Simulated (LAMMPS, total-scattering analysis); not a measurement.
# (Li0.44,Rb0.56)(Br0.37,Cl0.63) at several temperatures, unlabelled

(Li0.44,Rb0.56)(Br0.37,Cl0.63) (Li 22.0, Rb 28.0, Br 18.4, Cl 31.6 atom %) was run from a melt by classical molecular dynamics (LAMMPS) with the Lennard-Jones and Coulomb ion parameters for SPC/E (Joung and Cheatham, J. Phys. Chem. B 112, 9020 (2008)), full charges, 1000 atoms, and sampled at 1000, 1400 and 1600 K. The totals are in Faber–Ziman form. Below 4 Å⁻¹ the partials are summed on the cell's own reciprocal vectors (from 0.17 Å⁻¹) and folded with a Gaussian of σ = 0.07 Å⁻¹; above it they are transforms of g(r) out to 16.0 Å, tapered over the last 40 %. X-rays take neutral-atom form factors, neutrons coherent lengths (Li -1.93, Rb 7.08, Br 6.79, Cl 9.5792 fm). Absorption by Li is ignored. G(r) = 4πrρ₀[g(r) − 1] carries the resolution of a Lorch-windowed transform up to 20 Å⁻¹. The patterns are simulated, not measured. These ion parameters were fitted for water; with full charges and no polarisation the melts tend to be sluggish and to freeze at too high a temperature.

X-ray S(Q):

```csv
Q (Å⁻¹),A,B,C
1.00,0.05,0.30,0.19
1.25,0.27,0.47,0.41
1.50,0.57,0.71,0.69
1.75,1.14,1.02,1.07
2.00,1.51,1.26,1.32
2.25,1.26,1.24,1.23
2.50,1.07,1.08,1.09
2.75,0.92,0.97,0.97
3.00,0.87,0.92,0.89
3.25,0.88,0.91,0.89
3.50,0.93,0.92,0.94
3.75,1.00,1.02,1.00
4.00,1.08,1.04,1.08
4.25,1.10,1.07,1.08
4.50,1.04,1.04,1.04
4.75,0.98,1.00,0.99
5.00,0.94,0.97,0.95
5.25,0.94,0.96,0.96
5.50,0.97,0.97,0.97
5.75,1.02,1.00,1.00
6.00,1.05,1.02,1.03
6.25,1.05,1.03,1.04
6.50,1.02,1.02,1.02
6.75,0.98,1.00,1.00
7.00,0.97,0.98,0.98
7.25,0.97,0.98,0.97
7.50,0.98,0.98,0.98
7.75,1.01,1.00,1.00
8.00,1.02,1.01,1.01
```

Maxima of the X-ray G(r), r in Å (Å⁻²): A: 3.32 (0.7), 6.66 (0.1), 10.58 (0.1); B: 3.30 (0.5), 6.72 (0.1); C: 3.30 (0.6), 7.10 (0.1), 10.07 (0.0).

**Question.** Match A to C with the temperatures and say which state each is in.

The highest of the first maxima of G(r) sinks as thermal motion grows: A 0.74, C 0.55, B 0.48. The oscillations beyond 6 Å have r.m.s. A 0.05, C 0.03, B 0.02 Å⁻².

| pattern | T (K) | state | density (g/cm³) | largest m.s.d. (Å²) | Q6 |
| --- | --- | --- | --- | --- | --- |
| A | 1000 | liquid | 2.054 | 16.53 | 0.02 |
| C | 1400 | liquid | 1.749 | 49.43 | 0.02 |
| B | 1600 | liquid | 1.578 | 78.23 | 0.02 |

Q6 is the global bond-order parameter: in a liquid or glass it falls as one over the root of the number of bonds (a few hundredths in 600 atoms, up to 0.15 in 64), and in a crystal it lies between about 0.1 and 0.65 by structure.

Measured cost of a run of the study that this comes from (LAMMPS, dynamics of 29133 steps in all, Rb70Li55Br46Cl79, 1000 atoms): 1.9 min on 1 thread of Arm Neoverse V1, shared host.

[Logs are printed without paths, hosts, clocks, repeated set-up lines and the standing remarks that a program may print on its own settings, such as how far it seeks lower states.]
